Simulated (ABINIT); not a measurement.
## In2S3 (R-3c): a self-consistent loop beyond G0W0, cycle by cycle

Aim: iterate the self-energy on In2S3 (R-3c) and follow the gap from cycle to cycle.

Method: PBEsol and many-body steps on it, plane waves, in ABINIT 10.8.3.

Report form: the programs' logs are mostly left out.

## (1) Starting point

Symmetry: R-3c, No. 167, trigonal system. The conventional cell has a = 6.561 Å, b = 6.561 Å, c = 17.570 Å, α = 90.00°, β = 90.00°, γ = 120.00°. Nearest to In lie 6 S at 2.51 to 2.75 Å. S has 4 In at 2.51 to 2.75 Å nearest. Farther neighbours and most contacts between anions are not listed.

The cell and positions come from the Crystallography Open Database and are kept as given unless a step says otherwise.

## (2) Empty states on the mesh, 2×2×2 mesh, 163 bands

This step: ABINIT 10.8.3; DFT, PBEsol, plane waves, norm-conserving pseudopotentials.

The sums over transitions need many empty states on a uniform mesh; this step solves for them.

Contents of run.abi:

```
acell 3*1.0 Angstrom
rprim 
  3.280500000020 1.893997558088 5.856666666700
  -3.280500000020 1.893997558088 5.856666666700
  0.000000000000 -3.787995116177 5.856666666700
ntypat 2
znucl 49 16
natom 10
typat 1 1 1 1 2 2 2 2 2 2
xred 
  0.355000000000 0.355000000000 0.355000000000
  0.145000000000 0.145000000000 0.145000000000
  0.645000000000 0.645000000000 0.645000000000
  0.855000000000 0.855000000000 0.855000000000
  0.560000000000 0.940000000000 0.250000000000
  0.250000000000 0.560000000000 0.940000000000
  0.940000000000 0.250000000000 0.560000000000
  0.440000000000 0.060000000000 0.750000000000
  0.750000000000 0.440000000000 0.060000000000
  0.060000000000 0.750000000000 0.440000000000
pp_dirpath "pseudos"
pseudos "In.upf, S.upf"
ecut 33
ngkpt 2 2 2
nshiftk 1
shiftk 0 0 0
kptopt 1
chksymbreak 0
iscf -2
irdden 1
istwfk *1
nband 163
nbdbuf 14
tolwfr 1e-09
nstep 60
prtvol 0
indata_prefix "in"
outdata_prefix "out"
tmpdata_prefix "tmp"
```

On the command line:

```sh
OMP_NUM_THREADS=1 mpirun -n 4 abinit run.abi > log
```

It took 3.6 min on 4 MPI ranks of Intel Xeon Platinum 8259CL at 2.50GHz (Skylake/Cascade Lake), shared host; peak memory 0.58 GiB; 14 min of CPU time.

This step gave:

```
gap                                                           : 0.6218 eV
k of the valence top                                          : 0.5, 0, 0
k of the conduction bottom                                    : 0, 0, 0
least direct gap                                              : 0.6974 eV
k points computed                                             : 4
lowest point of the top converged band, above the valence top : 26.23 eV
```

On this mesh the gap is 0.622 eV.

The density comes from a self-consistent run that is not shown.

## (3) Screening, 2×2×2 mesh, 149 bands, screening to 87.1 eV

The RPA dielectric matrix is built and inverted for each q.

This step: RPA screening on PBEsol, plane waves, norm-conserving pseudopotentials.

Changes to run.abi since step 2:

```diff
@@ -28,10 +28,11 @@
 chksymbreak 0
-iscf -2
-irdden 1
 istwfk *1
-nband 163
-nbdbuf 14
-tolwfr 1e-09
-nstep 60
-prtvol 0
+occopt 1
+irdwfk 1
+optdriver 3
+nband 149
+ecuteps 3.2
+inclvkb 2
+awtr 1
+symchi 1
 indata_prefix "in"
```

It took 4.8 min on 4 MPI ranks; peak memory 3.5 GiB.

Numbers from this step:

```yaml
eps_infinity_with_local_fields_on_this_mesh_along_the_program_s_q_direction: 41.17
the_same_without_local_fields: 43.53
plasma_frequency: 27.53 eV
plane_waves_in_the_screening_matrix: 405
```

Local fields lower ε∞ by 5 %. On a Γ-centred mesh this coarse the value itself is usually too large, while a short band sum pulls it down.

## (4) G0W0

The self-energy is evaluated for the states that the input lists, and the levels follow from it, in one-shot runs by the linearised quasiparticle equation.

This step: G0W0 on PBEsol, plane waves, norm-conserving pseudopotentials.

Changes to run.abi since step 3:

```diff
@@ -31,8 +31,17 @@
 irdwfk 1
-optdriver 3
+optdriver 4
 nband 149
+gwcalctyp 0
+ecutsigx 33
+symsigma 1
+nkptgw 2
+kptgw 
+  0.5000000000 0.0000000000 0.0000000000
+  0.0000000000 0.0000000000 0.0000000000
+bdgw 
+  59 62
+  59 62
 ecuteps 3.2
-inclvkb 2
-awtr 1
-symchi 1
+irdscr 1
+ppmodel 1
 indata_prefix "in"
```

Run time: 35 s. Hardware: 4 MPI ranks; peak memory 2.5 GiB; 2.3 min of CPU time.

This step gave:

```
G0W0 gap on the points computed              : 1.677 eV
starting gap on the mesh                     : 0.6218 eV
k of the valence top                         : 0.5, 0, 0
k of the conduction bottom                   : 0, 0, 0
Z at the valence top                         : 0.77
Z at the conduction bottom                   : 0.805
least direct G0W0 gap on the computed points : 1.762 eV
```

The gap on the mesh goes from 0.62 eV to 1.68 eV, a correction of +1.06 eV.

## (5) Self-consistent COHSEX, cycle 1

This step: self-consistent COHSEX on PBEsol, plane waves, norm-conserving pseudopotentials.

Changes to run.abi since step 4:

```diff
@@ -33,15 +33,19 @@
 nband 149
-gwcalctyp 0
+gwcalctyp 27
 ecutsigx 33
-symsigma 1
-nkptgw 2
+symsigma 0
+nkptgw 4
 kptgw 
+  0.0000000000 0.0000000000 0.0000000000
   0.5000000000 0.0000000000 0.0000000000
-  0.0000000000 0.0000000000 0.0000000000
+  0.5000000000 0.5000000000 0.0000000000
+  0.5000000000 0.5000000000 0.5000000000
 bdgw 
-  59 62
-  59 62
+  43 70
+  43 70
+  43 70
+  43 70
 ecuteps 3.2
 irdscr 1
-ppmodel 1
+rhoqpmix 0.3
 indata_prefix "in"
```

Elapsed: 5.2 min, on 4 MPI ranks; peak memory 5 GiB.

Numbers from this step:

```yaml
quasiparticle_gap_on_the_mesh: 2.133 eV
gap_of_the_density_functional_on_the_mesh: 0.6218 eV
k_of_the_valence_top: 0.5, 0, 0
k_of_the_conduction_bottom: 0, 0, 0
z_at_the_valence_top: 1
z_at_the_conduction_bottom: 1
least_direct_quasiparticle_gap_on_the_computed_points: 2.236 eV
```

Against G0W0 in ABINIT (2×2×2 mesh, 149 bands, screening to 87.1 eV, Godby-Needs plasmon pole), the gap moves by +0.456 eV.

## (6) Screening, 2×2×2 mesh, 149 bands, screening to 87.1 eV

This step: RPA screening on PBEsol, plane waves, norm-conserving pseudopotentials.

Changes to run.abi since step 5:

```diff
@@ -31,21 +31,15 @@
 irdwfk 1
-optdriver 4
+optdriver 3
 nband 149
+ecuteps 3.2
+inclvkb 2
+awtr 1
+symchi 1
 gwcalctyp 27
-ecutsigx 33
-symsigma 0
-nkptgw 4
-kptgw 
-  0.0000000000 0.0000000000 0.0000000000
-  0.5000000000 0.0000000000 0.0000000000
-  0.5000000000 0.5000000000 0.0000000000
-  0.5000000000 0.5000000000 0.5000000000
-bdgw 
-  43 70
-  43 70
-  43 70
-  43 70
-ecuteps 3.2
-irdscr 1
-rhoqpmix 0.3
+nfreqre 1
+nfreqim 0
+mbpt_sciss 1.404 eV
+nqptdm 1
+qptdm 
+  0 0 0
 indata_prefix "in"
```

Wall time 3 min (4 MPI ranks); peak memory 3.4 GiB; 12 min of CPU time.

This step gave:

```yaml
eps_infinity_with_local_fields_on_this_mesh_along_the_program_s_q_direction: 18.80
the_same_without_local_fields: 19.57
plasma_frequency: 27.53 eV
plane_waves_in_the_screening_matrix: 405
```

This screening uses the functional's bands under a rigid shift, the mean opening of the cycle before.

## (7) Screening, 2×2×2 mesh, 149 bands, screening to 87.1 eV

This step: RPA screening on PBEsol from quasiparticle energies and orbitals, plane waves, norm-conserving pseudopotentials.

Changes to run.abi since step 6:

```diff
@@ -40,6 +40,8 @@
 nfreqim 0
-mbpt_sciss 1.404 eV
-nqptdm 1
+irdqps 1
+nqptdm 3
 qptdm 
-  0 0 0
+  0.5000000000 0.0000000000 0.0000000000
+  0.5000000000 0.5000000000 0.0000000000
+  0.5000000000 0.5000000000 0.5000000000
 indata_prefix "in"
```

Contents of mrgscr.stdin:

```
2
merged
q0_SCR
out_SCR
1
```

On the command line:

```sh
OMP_NUM_THREADS=1 mpirun -n 4 abinit run.abi > log; mrgscr < mrgscr.stdin
```

Wall time 1.7 min (4 MPI ranks); peak memory 2.9 GiB; 6.9 min of CPU time.

Numbers from this step:

| Quantity | Value |
| --- | --- |
| plasma frequency | 27.53 eV |
| plane waves in the screening matrix | 405 |

This screening reads the quasiparticle levels of the cycle before.

## (8) Self-consistent COHSEX, cycle 2

The corrected levels of the last cycle go back in.

This step: self-consistent COHSEX on PBEsol, plane waves, norm-conserving pseudopotentials.

Changes to run.abi since step 7:

```diff
@@ -31,14 +31,10 @@
 irdwfk 1
-optdriver 3
+optdriver 4
 nband 149
-ecuteps 3.2
-inclvkb 2
-awtr 1
-symchi 1
 gwcalctyp 27
-nfreqre 1
-nfreqim 0
-irdqps 1
-nqptdm 3
-qptdm 
+ecutsigx 33
+symsigma 0
+nkptgw 4
+kptgw 
+  0.0000000000 0.0000000000 0.0000000000
   0.5000000000 0.0000000000 0.0000000000
@@ -46,2 +42,11 @@
   0.5000000000 0.5000000000 0.5000000000
+bdgw 
+  43 70
+  43 70
+  43 70
+  43 70
+ecuteps 3.2
+irdscr 1
+irdqps 1
+rhoqpmix 0.3
 indata_prefix "in"
```

On the command line:

```sh
OMP_NUM_THREADS=1 mpirun -n 4 abinit run.abi > log
```

Run time: 4.9 min. Hardware: 4 MPI ranks; peak memory 5 GiB.

This step gave:

- quasiparticle gap on the mesh: 2.468 eV
- gap of the density functional on the mesh: 0.6218 eV
- k of the valence top: 0.5, 0, 0
- k of the conduction bottom: 0, 0, 0
- least direct quasiparticle gap on the computed points: 2.572 eV

Against the cycle before, the gap moves by +0.335 eV.

## (9) Screening, 2×2×2 mesh, 149 bands, screening to 87.1 eV

This step: RPA screening on PBEsol, plane waves, norm-conserving pseudopotentials.

Changes to run.abi since step 8:

```diff
@@ -31,22 +31,15 @@
 irdwfk 1
-optdriver 4
+optdriver 3
 nband 149
+ecuteps 3.2
+inclvkb 2
+awtr 1
+symchi 1
 gwcalctyp 27
-ecutsigx 33
-symsigma 0
-nkptgw 4
-kptgw 
-  0.0000000000 0.0000000000 0.0000000000
-  0.5000000000 0.0000000000 0.0000000000
-  0.5000000000 0.5000000000 0.0000000000
-  0.5000000000 0.5000000000 0.5000000000
-bdgw 
-  43 70
-  43 70
-  43 70
-  43 70
-ecuteps 3.2
-irdscr 1
-irdqps 1
-rhoqpmix 0.3
+nfreqre 1
+nfreqim 0
+mbpt_sciss 1.727 eV
+nqptdm 1
+qptdm 
+  0 0 0
 indata_prefix "in"
```

It took 2.5 min on 4 MPI ranks; peak memory 3.4 GiB.

Numbers from this step:

```yaml
eps_infinity_with_local_fields_on_this_mesh_along_the_program_s_q_direction: 16.99
the_same_without_local_fields: 17.68
plasma_frequency: 27.53 eV
plane_waves_in_the_screening_matrix: 405
```

This screening uses the functional's bands under a rigid shift, the mean opening of the cycle before.

## (10) Screening, 2×2×2 mesh, 149 bands, screening to 87.1 eV

This step: RPA screening on PBEsol from quasiparticle energies and orbitals, plane waves, norm-conserving pseudopotentials.

Changes to run.abi since step 9:

```diff
@@ -40,6 +40,8 @@
 nfreqim 0
-mbpt_sciss 1.727 eV
-nqptdm 1
+irdqps 1
+nqptdm 3
 qptdm 
-  0 0 0
+  0.5000000000 0.0000000000 0.0000000000
+  0.5000000000 0.5000000000 0.0000000000
+  0.5000000000 0.5000000000 0.5000000000
 indata_prefix "in"
```

mrgscr.stdin is that of step 7.

On the command line:

```sh
OMP_NUM_THREADS=1 mpirun -n 4 abinit run.abi > log; mrgscr < mrgscr.stdin
```

Run time: 88 s. Hardware: 4 MPI ranks; peak memory 2.9 GiB; 5.8 min of CPU time.

Numbers from this step:

```yaml
plasma_frequency: 27.53 eV
plane_waves_in_the_screening_matrix: 405
```

This screening reads the quasiparticle levels of the cycle before.

## (11) Self-consistent COHSEX, cycle 3

This step: self-consistent COHSEX on PBEsol, plane waves, norm-conserving pseudopotentials.

Changes to run.abi since step 10:

```diff
@@ -31,14 +31,10 @@
 irdwfk 1
-optdriver 3
+optdriver 4
 nband 149
-ecuteps 3.2
-inclvkb 2
-awtr 1
-symchi 1
 gwcalctyp 27
-nfreqre 1
-nfreqim 0
-irdqps 1
-nqptdm 3
-qptdm 
+ecutsigx 33
+symsigma 0
+nkptgw 4
+kptgw 
+  0.0000000000 0.0000000000 0.0000000000
   0.5000000000 0.0000000000 0.0000000000
@@ -46,2 +42,11 @@
   0.5000000000 0.5000000000 0.5000000000
+bdgw 
+  43 70
+  43 70
+  43 70
+  43 70
+ecuteps 3.2
+irdscr 1
+irdqps 1
+rhoqpmix 0.3
 indata_prefix "in"
```

On the command line:

```sh
OMP_NUM_THREADS=1 mpirun -n 4 abinit run.abi > log
```

The job ended after 4.6 min (4 MPI ranks; peak memory 5 GiB; 18 min of CPU time).

Numbers from this step:

```yaml
quasiparticle_gap_on_the_mesh: 2.452 eV
gap_of_the_density_functional_on_the_mesh: 0.6218 eV
k_of_the_valence_top: 0.5, 0, 0
k_of_the_conduction_bottom: 0, 0, 0
least_direct_quasiparticle_gap_on_the_computed_points: 2.555 eV
```

Against the cycle before, the gap moves by −0.016 eV.

## (12) Screening, 2×2×2 mesh, 149 bands, screening to 87.1 eV

This step: RPA screening on PBEsol, plane waves, norm-conserving pseudopotentials.

Changes to run.abi since step 11:

```diff
@@ -31,22 +31,15 @@
 irdwfk 1
-optdriver 4
+optdriver 3
 nband 149
+ecuteps 3.2
+inclvkb 2
+awtr 1
+symchi 1
 gwcalctyp 27
-ecutsigx 33
-symsigma 0
-nkptgw 4
-kptgw 
-  0.0000000000 0.0000000000 0.0000000000
-  0.5000000000 0.0000000000 0.0000000000
-  0.5000000000 0.5000000000 0.0000000000
-  0.5000000000 0.5000000000 0.5000000000
-bdgw 
-  43 70
-  43 70
-  43 70
-  43 70
-ecuteps 3.2
-irdscr 1
-irdqps 1
-rhoqpmix 0.3
+nfreqre 1
+nfreqim 0
+mbpt_sciss 1.717 eV
+nqptdm 1
+qptdm 
+  0 0 0
 indata_prefix "in"
```

Elapsed: 2.6 min, on 4 MPI ranks; peak memory 3.5 GiB.

Numbers from this step:

- ε∞ with local fields, on this mesh, along the program's q direction: 17.04
- the same without local fields: 17.73
- plasma frequency: 27.53 eV
- plane waves in the screening matrix: 405

This screening uses the functional's bands under a rigid shift, the mean opening of the cycle before.

## (13) Screening, 2×2×2 mesh, 149 bands, screening to 87.1 eV

This step: RPA screening on PBEsol from quasiparticle energies and orbitals, plane waves, norm-conserving pseudopotentials.

Changes to run.abi since step 12:

```diff
@@ -40,6 +40,8 @@
 nfreqim 0
-mbpt_sciss 1.717 eV
-nqptdm 1
+irdqps 1
+nqptdm 3
 qptdm 
-  0 0 0
+  0.5000000000 0.0000000000 0.0000000000
+  0.5000000000 0.5000000000 0.0000000000
+  0.5000000000 0.5000000000 0.5000000000
 indata_prefix "in"
```

mrgscr.stdin is that of step 10.

On the command line:

```sh
OMP_NUM_THREADS=1 mpirun -n 4 abinit run.abi > log; mrgscr < mrgscr.stdin
```

Run time: 93 s. Hardware: 4 MPI ranks; peak memory 2.9 GiB; 6.2 min of CPU time.

This step gave:

| Item | Value |
| --- | --- |
| plasma frequency | 27.53 eV |
| plane waves in the screening matrix | 405 |

This screening reads the quasiparticle levels of the cycle before.

## (14) Self-consistent COHSEX, cycle 4

This step: self-consistent COHSEX on PBEsol, plane waves, norm-conserving pseudopotentials.

Changes to run.abi since step 13:

```diff
@@ -31,14 +31,10 @@
 irdwfk 1
-optdriver 3
+optdriver 4
 nband 149
-ecuteps 3.2
-inclvkb 2
-awtr 1
-symchi 1
 gwcalctyp 27
-nfreqre 1
-nfreqim 0
-irdqps 1
-nqptdm 3
-qptdm 
+ecutsigx 33
+symsigma 0
+nkptgw 4
+kptgw 
+  0.0000000000 0.0000000000 0.0000000000
   0.5000000000 0.0000000000 0.0000000000
@@ -46,2 +42,11 @@
   0.5000000000 0.5000000000 0.5000000000
+bdgw 
+  43 70
+  43 70
+  43 70
+  43 70
+ecuteps 3.2
+irdscr 1
+irdqps 1
+rhoqpmix 0.3
 indata_prefix "in"
```

On the command line:

```sh
OMP_NUM_THREADS=1 mpirun -n 4 abinit run.abi > log
```

Run time: 4.9 min. Hardware: 4 MPI ranks; peak memory 5 GiB.

This step gave:

```yaml
quasiparticle_gap_on_the_mesh: 2.379 eV
gap_of_the_density_functional_on_the_mesh: 0.6218 eV
k_of_the_valence_top: 0.5, 0, 0
k_of_the_conduction_bottom: 0, 0, 0
least_direct_quasiparticle_gap_on_the_computed_points: 2.481 eV
```

Against the cycle before, the gap moves by −0.073 eV.

## (15) Screening, 2×2×2 mesh, 149 bands, screening to 87.1 eV

This step: RPA screening on PBEsol, plane waves, norm-conserving pseudopotentials.

Changes to run.abi since step 14:

```diff
@@ -31,22 +31,15 @@
 irdwfk 1
-optdriver 4
+optdriver 3
 nband 149
+ecuteps 3.2
+inclvkb 2
+awtr 1
+symchi 1
 gwcalctyp 27
-ecutsigx 33
-symsigma 0
-nkptgw 4
-kptgw 
-  0.0000000000 0.0000000000 0.0000000000
-  0.5000000000 0.0000000000 0.0000000000
-  0.5000000000 0.5000000000 0.0000000000
-  0.5000000000 0.5000000000 0.5000000000
-bdgw 
-  43 70
-  43 70
-  43 70
-  43 70
-ecuteps 3.2
-irdscr 1
-irdqps 1
-rhoqpmix 0.3
+nfreqre 1
+nfreqim 0
+mbpt_sciss 1.654 eV
+nqptdm 1
+qptdm 
+  0 0 0
 indata_prefix "in"
```

Run time: 2.6 min. Hardware: 4 MPI ranks; peak memory 3.4 GiB.

This step gave:

```yaml
eps_infinity_with_local_fields_on_this_mesh_along_the_program_s_q_direction: 17.37
the_same_without_local_fields: 18.06
plasma_frequency: 27.53 eV
plane_waves_in_the_screening_matrix: 405
```

This screening uses the functional's bands under a rigid shift, the mean opening of the cycle before.

## (16) Screening, 2×2×2 mesh, 149 bands, screening to 87.1 eV

This step: RPA screening on PBEsol from quasiparticle energies and orbitals, plane waves, norm-conserving pseudopotentials.

Changes to run.abi since step 15:

```diff
@@ -40,6 +40,8 @@
 nfreqim 0
-mbpt_sciss 1.654 eV
-nqptdm 1
+irdqps 1
+nqptdm 3
 qptdm 
-  0 0 0
+  0.5000000000 0.0000000000 0.0000000000
+  0.5000000000 0.5000000000 0.0000000000
+  0.5000000000 0.5000000000 0.5000000000
 indata_prefix "in"
```

mrgscr.stdin is that of step 13.

On the command line:

```sh
OMP_NUM_THREADS=1 mpirun -n 4 abinit run.abi > log; mrgscr < mrgscr.stdin
```

The job ended after 88 s (4 MPI ranks; peak memory 2.9 GiB; 5.8 min of CPU time).

Numbers from this step:

- plasma frequency: 27.53 eV
- plane waves in the screening matrix: 405

This screening reads the quasiparticle levels of the cycle before.

## (17) Self-consistent COHSEX, cycle 5

This step: self-consistent COHSEX on PBEsol, plane waves, norm-conserving pseudopotentials.

Changes to run.abi since step 16:

```diff
@@ -31,14 +31,10 @@
 irdwfk 1
-optdriver 3
+optdriver 4
 nband 149
-ecuteps 3.2
-inclvkb 2
-awtr 1
-symchi 1
 gwcalctyp 27
-nfreqre 1
-nfreqim 0
-irdqps 1
-nqptdm 3
-qptdm 
+ecutsigx 33
+symsigma 0
+nkptgw 4
+kptgw 
+  0.0000000000 0.0000000000 0.0000000000
   0.5000000000 0.0000000000 0.0000000000
@@ -46,2 +42,11 @@
   0.5000000000 0.5000000000 0.5000000000
+bdgw 
+  43 70
+  43 70
+  43 70
+  43 70
+ecuteps 3.2
+irdscr 1
+irdqps 1
+rhoqpmix 0.3
 indata_prefix "in"
```

On the command line:

```sh
OMP_NUM_THREADS=1 mpirun -n 4 abinit run.abi > log
```

Wall time 4.7 min (4 MPI ranks); peak memory 5 GiB; 19 min of CPU time.

This step gave:

* quasiparticle gap on the mesh: 2.32 eV
* gap of the density functional on the mesh: 0.6218 eV
* k of the valence top: 0.5, 0, 0
* k of the conduction bottom: 0, 0, 0
* least direct quasiparticle gap on the computed points: 2.421 eV

Against the cycle before, the gap moves by −0.059 eV.

## (18) Screening, 2×2×2 mesh, 149 bands, screening to 87.1 eV

This step: RPA screening on PBEsol, plane waves, norm-conserving pseudopotentials.

Changes to run.abi since step 17:

```diff
@@ -31,22 +31,15 @@
 irdwfk 1
-optdriver 4
+optdriver 3
 nband 149
+ecuteps 3.2
+inclvkb 2
+awtr 1
+symchi 1
 gwcalctyp 27
-ecutsigx 33
-symsigma 0
-nkptgw 4
-kptgw 
-  0.0000000000 0.0000000000 0.0000000000
-  0.5000000000 0.0000000000 0.0000000000
-  0.5000000000 0.5000000000 0.0000000000
-  0.5000000000 0.5000000000 0.5000000000
-bdgw 
-  43 70
-  43 70
-  43 70
-  43 70
-ecuteps 3.2
-irdscr 1
-irdqps 1
-rhoqpmix 0.3
+nfreqre 1
+nfreqim 0
+mbpt_sciss 1.603 eV
+nqptdm 1
+qptdm 
+  0 0 0
 indata_prefix "in"
```

It took 2.7 min on 4 MPI ranks; peak memory 3.5 GiB.

This step gave:

```yaml
eps_infinity_with_local_fields_on_this_mesh_along_the_program_s_q_direction: 17.64
the_same_without_local_fields: 18.35
plasma_frequency: 27.53 eV
plane_waves_in_the_screening_matrix: 405
```

This screening uses the functional's bands under a rigid shift, the mean opening of the cycle before.

## (19) Screening, 2×2×2 mesh, 149 bands, screening to 87.1 eV

This step: RPA screening on PBEsol from quasiparticle energies and orbitals, plane waves, norm-conserving pseudopotentials.

Changes to run.abi since step 18:

```diff
@@ -40,6 +40,8 @@
 nfreqim 0
-mbpt_sciss 1.603 eV
-nqptdm 1
+irdqps 1
+nqptdm 3
 qptdm 
-  0 0 0
+  0.5000000000 0.0000000000 0.0000000000
+  0.5000000000 0.5000000000 0.0000000000
+  0.5000000000 0.5000000000 0.5000000000
 indata_prefix "in"
```

mrgscr.stdin is that of step 16.

On the command line:

```sh
OMP_NUM_THREADS=1 mpirun -n 4 abinit run.abi > log; mrgscr < mrgscr.stdin
```

The job ended after 85 s (4 MPI ranks; peak memory 2.9 GiB).

Numbers from this step:

| Item | Value |
| --- | --- |
| plasma frequency | 27.53 eV |
| plane waves in the screening matrix | 405 |

This screening reads the quasiparticle levels of the cycle before.

(Continued in part 2 of 2.)

[Paths, hosts, dates, memory and timing lines, banners, echoed tables and standing remarks are left out of the program output.]

[Logs are printed without paths, hosts, clocks, repeated set-up lines and the standing remarks that a program may print on its own settings, such as how far it seeks lower states.]

[Runs of the session that timed out or met a known fault of the program may be left out.]

[Hosts, paths, dates, database ids (printed as entryN), source tags and the programs' standing remarks are cut or masked in the printed files.]

[G0W0 gaps are taken among the corrected bands and points alone; a level outside them can change the order at an edge.]

[Where the unnamed code stands beside ABINIT at settings called matched, ABINIT's density can come from a denser mesh and the files from another edition; pairs whose starting gaps differed by over 0.03 eV were left out, so agreement reads better than it is.]
